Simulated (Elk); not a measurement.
# Which kernel shows the exciton? All-electron spectra of BaS (Fm-3m)

Wanted: ε₂ and ε(0) of BaS (Fm-3m) at five levels, with cost.

Main program and level: Elk 11.2.3 (patched build); PBE with a scissors shift, linear response and BSE, all-electron APW+lo.

Report form: the programs' logs are mostly left out.

## Step 1: The structure

Symmetry: Fm-3m, No. 225, cubic system. Conventional cell: a = 6.388 Å, b = 6.388 Å, c = 6.388 Å, α = 90.00°, β = 90.00°, γ = 90.00°. Nearest to Ba lie 6 S at 3.19 Å. S has 6 Ba at 3.19 Å nearest. Farther neighbours and most contacts between anions are not listed.

The cell and positions come from the Crystallography Open Database and are kept as given unless a step says otherwise. Spin-orbit coupling is left out unless a step names it.

## Step 2: Ground state

Input file elk.in:

```
tasks
  0

xctype
  20

rgkmax
  8.5

gmaxvr
  18.0

lmaxapw
  10

lmaxo
  8

nxlo
  2

lorbcnd
  .true.

autolinengy
  .true.

tshift
  .false.

ngridk
  6 6 6

swidth
  0.0005

maxscl
  80

sppath
  './'

avec
  0.0000000000 6.0353128105 6.0353128105
  6.0353128105 0.0000000000 6.0353128105
  6.0353128105 6.0353128105 0.0000000000

atoms
  2
  'Ba.in'
  1
  0.0000000000 0.0000000000 0.0000000000
  'S.in'
  1
  0.5000000000 0.5000000000 0.5000000000
```

On the command line:

```bash
OMP_NUM_THREADS=16 elk > log
```

Run time: 10 s. Hardware: 16 threads of Arm Neoverse V1, shared host; peak memory 0.37 GiB.

Gap 2.21 eV, least direct gap 2.31 eV on this mesh.

## Step 3: TB09 potential

The TB09 potential is fitted to give wider gaps than a GGA at the cost of a density functional; the difference of the two least direct gaps sets the scissors shift.

Changes to elk.in since step 2:

```diff
@@ -4,3 +4,3 @@
 xctype
-  20
+  100 208 12
 
@@ -18,9 +18,3 @@
 
-nxlo
-  2
-
 lorbcnd
-  .true.
-
-autolinengy
   .true.
@@ -37,3 +31,12 @@
 maxscl
-  80
+  35
+
+mixtype
+  3
+
+epspot
+  1.e-5
+
+epsengy
+  1.0
```

On the command line:

```bash
OMP_NUM_THREADS=16 elk > log
```

Wall time 38 s (16 threads); peak memory 0.5 GiB.

Gap 3.24 eV, least direct gap 3.31 eV on this mesh. The potential's own target was not met, but the gap had settled. The shift taken is 1.000 eV.

## Step 4: Shifted mesh for spectra

Spectra converge faster on a mesh shifted off the symmetry points, so the states are solved again there.

Changes to elk.in since step 3:

```diff
@@ -4,3 +4,3 @@
 xctype
-  100 208 12
+  20
 
@@ -18,3 +18,9 @@
 
+nxlo
+  2
+
 lorbcnd
+  .true.
+
+autolinengy
   .true.
@@ -24,4 +30,7 @@
 
+spinorb
+  .true.
+
 ngridk
-  6 6 6
+  4 4 4
 
@@ -31,12 +40,9 @@
 maxscl
-  35
+  80
 
-mixtype
-  3
+vkloff
+  0.05 0.15 0.25
 
-epspot
-  1.e-5
-
-epsengy
-  1.0
+nempty
+  10
```

On the command line:

```bash
OMP_NUM_THREADS=16 elk > log
```

Wall time 50 s (16 threads); peak memory 0.89 GiB; 10 min of CPU time.

Gap 2.22 eV, least direct gap 2.28 eV on this mesh.

## Step 5: Independent particles

The simplest spectrum: a sum over transitions, no local fields.

Changes to elk.in since step 4:

```diff
@@ -1,3 +1,4 @@
 tasks
-  0
+  120
+  121
 
@@ -36,8 +37,2 @@
 
-swidth
-  0.0005
-
-maxscl
-  80
-
 vkloff
@@ -47,2 +42,20 @@
   10
+
+swidth
+  0.00551
+
+scissor
+  0.03673
+
+gmaxrf
+  2.5
+
+wplot
+  246 100 0
+  0.0 0.4525
+
+optcomp
+  1 1
+  2 2
+  3 3
```

On the command line:

```bash
OMP_NUM_THREADS=16 elk > log
```

The job ended after 4 s (16 threads; peak memory 0.48 GiB).

ε(0) = 4.70, tallest peak 7.72 at 7.51 eV.

## Step 6: RPA with local fields

Local fields come in through the Hartree kernel.

Changes to elk.in since step 5:

```diff
@@ -1,4 +1,3 @@
 tasks
-  120
-  121
+  320
 
@@ -50,3 +49,3 @@
 gmaxrf
-  2.5
+  1.5
 
@@ -60,2 +59,5 @@
   3 3
+
+fxctype
+  1
```

On the command line:

```bash
OMP_NUM_THREADS=16 elk > log
```

Elapsed: 9.3 s, on 16 threads; peak memory 0.71 GiB; 2 min of CPU time.

ε(0) = 4.07, tallest peak 6.93 at 7.51 eV.

## Step 7: Bootstrap kernel

The bootstrap kernel is long-ranged and tied to the screening, and can bind an exciton.

Changes to elk.in since step 6:

```diff
@@ -61,3 +61,3 @@
 fxctype
-  1
+  210
```

On the command line:

```bash
OMP_NUM_THREADS=16 elk > log
```

Wall time 9.7 s (16 threads); peak memory 0.72 GiB; 2 min of CPU time.

ε(0) = 4.62, tallest peak 7.68 at 6.66 eV.

## Step 8: Adiabatic LDA kernel

A local kernel lacks the 1/q² term that binds excitons in a solid.

Changes to elk.in since step 7:

```diff
@@ -61,3 +61,3 @@
 fxctype
-  210
+  3
```

On the command line:

```bash
OMP_NUM_THREADS=16 elk > log
```

Run time: 12 s. Hardware: 16 threads; peak memory 0.72 GiB; 2 min of CPU time.

ε(0) = 4.21, tallest peak 6.85 at 7.51 eV.

## Step 9: Inverse dielectric matrix

The static inverse dielectric matrix screens the electron-hole attraction in the next steps.

Changes to elk.in since step 8:

```diff
@@ -1,3 +1,3 @@
 tasks
-  320
+  180
 
@@ -49,3 +49,3 @@
 gmaxrf
-  1.5
+  2.5
 
@@ -59,5 +59,2 @@
   3 3
-
-fxctype
-  3
```

On the command line:

```bash
OMP_NUM_THREADS=16 elk > log
```

The job ended after 1.8 min (16 threads; peak memory 0.72 GiB; 27 min of CPU time).

## Step 10: BSE

Light makes an electron and a hole together. The Bethe-Salpeter equation adds their screened attraction and their exchange, in a window of bands around the gap.

Changes to elk.in since step 9:

```diff
@@ -1,3 +1,5 @@
 tasks
-  180
+  185
+  186
+  187
 
@@ -60,2 +62,8 @@
 
+nvbse
+  6
+
+ncbse
+  6
+
 sppath
```

On the command line:

```bash
OMP_NUM_THREADS=16 elk > log
```

Elapsed: 96 s, on 16 threads; peak memory 0.91 GiB.

ε(0) = 3.58, tallest peak 7.06 at 6.11 eV; lowest state 2.676 eV.

The ε₂, BSE has structure finer than the step of the table below, so its rows give means over 0.5 eV, whole bins alone (the curve runs from 0 to 12.3 eV). Peaks (eV: height): 2.85: 3.48, 3.60: 3.59, 4.20: 4.44, 5.46: 5.01, 6.11: 7.06.

Broadening 0.15 eV; scissors 1.00 eV from TB09; shifted mesh; transition window only; mean of xx, yy and zz. Limits: finite bands, cutoff and mesh; exciton not shown settled in the k mesh. The ε₂, BSE by photon energy; means over each step:

```tsv
photon energy (eV)	ε₂, BSE
0.5	0.0230
1.0	0.0524
1.5	0.102
2.0	0.230
2.5	1.19
3.0	2.71
3.5	3.00
4.0	3.37
4.5	3.38
5.0	3.89
5.5	4.62
6.0	5.69
6.5	4.13
7.0	2.54
7.5	1.77
8.0	0.768
8.5	0.266
9.0	0.112
9.5	0.0705
10.0	0.0503
10.5	0.0380
11.0	0.0299
11.5	0.0241
12.0	0.0198
```

## Step 11: BSE, no direct term

Changes to elk.in since step 10:

```diff
@@ -68,2 +68,5 @@
 
+hdbse
+  .false.
+
 sppath
```

On the command line:

```bash
OMP_NUM_THREADS=16 elk > log
```

It took 48 s on 16 threads; peak memory 0.91 GiB; 6.1 min of CPU time.

ε(0) = 3.00, tallest peak 6.19 at 6.76 eV; lowest state 3.279 eV.

## Step 12: BSE, fewer transitions

Changes to elk.in since step 11:

```diff
@@ -63,9 +63,6 @@
 nvbse
-  6
+  4
 
 ncbse
-  6
-
-hdbse
-  .false.
+  4
```

On the command line:

```bash
OMP_NUM_THREADS=16 elk > log
```

It took 51 s on 16 threads; peak memory 0.8 GiB; 11 min of CPU time.

ε(0) = 2.65, tallest peak 3.35 at 4.20 eV; lowest state 2.690 eV.

## Step 13: BSE, a keyword of another program

Changes to elk.in since step 12:

```diff
@@ -63,5 +63,8 @@
 nvbse
-  4
+  6
 
 ncbse
+  6
+
+nbandso
   4
```

On the command line:

```bash
OMP_NUM_THREADS=16 elk > log
```

The job ended after 0.01 s (16 threads; peak memory 0.05 GiB).

The run stopped with an error after 0.01 s.

The program's words: Error(readinput): invalid block name : nbandso

The fault put into this input: a keyword that this program doesn't know.

## Step 14: The spectra together

All on the shifted 4×4×4 mesh, broadened by 0.15 eV. Times are wall times on 16 threads of Arm Neoverse V1, shared host, good to a factor of about two. BSE times leave out the screening step.

```tsv
level	ε(0)	tallest peak (eV)	height	lowest state (eV)	binding (eV)	time
independent particles	4.70	7.51	7.72	-	-	4 s
RPA with local fields	4.07	7.51	6.93	-	-	9.3 s
bootstrap kernel	4.62	6.66	7.68	-	-	9.7 s
adiabatic LDA kernel	4.21	7.51	6.85	-	-	12 s
BSE	3.58	6.11	7.06	2.676	0.604	96 s
BSE, no direct term	3.00	6.76	6.19	3.279	0.000	48 s
BSE, fewer transitions	2.65	4.20	3.35	2.690	0.589	51 s
```

## Step 15: Outcome

- PBE gap: 2.21 eV
- TB09 gap: 3.24 eV (loop not fully converged; the shift rests on it)
- lowest exciton, BSE: 2.68 eV (not settled in the k mesh)
- kernel nearest to BSE: bootstrap kernel

Judged by the weight under ε₂ up to 1 eV above the direct gap, bootstrap kernel comes nearest to BSE (49 % of it); the others hold 42 % (independent particles), 34 % (adiabatic LDA kernel) and 31 % (RPA with local fields). BSE puts the lowest exciton at 2.68 eV, 0.60 eV under the least direct gap on this mesh; one mesh cell's Coulomb term is 0.62 eV, so the binding is not shown settled. Local fields lower ε(0) from 4.70 to 4.07. BSE gives 3.58 from its narrow window of bands, against 3.00 without the direct term. No kernel puts its tallest peak under the direct gap; smaller peaks under it are not judged by this test. The variant «no direct term» moves the lowest state by +0.604 eV. The variant «fewer transitions» moves the lowest state by +0.015 eV. The mesh is coarse, so peak shapes are jagged and only trends between levels carry over. The shifted mesh breaks the symmetry, so axes that should agree can differ.

[Paths, hosts, dates, memory and timing lines, banners, echoed tables and standing remarks are left out of the program output.]

[Logs are printed without paths, hosts, clocks, repeated set-up lines and the standing remarks that a program may print on its own settings, such as how far it seeks lower states.]

[Runs of the session that timed out or met a known fault of the program may be left out.]

[Hosts, paths, dates, database ids (printed as entryN), source tags and the programs' standing remarks are cut or masked in the printed files.]
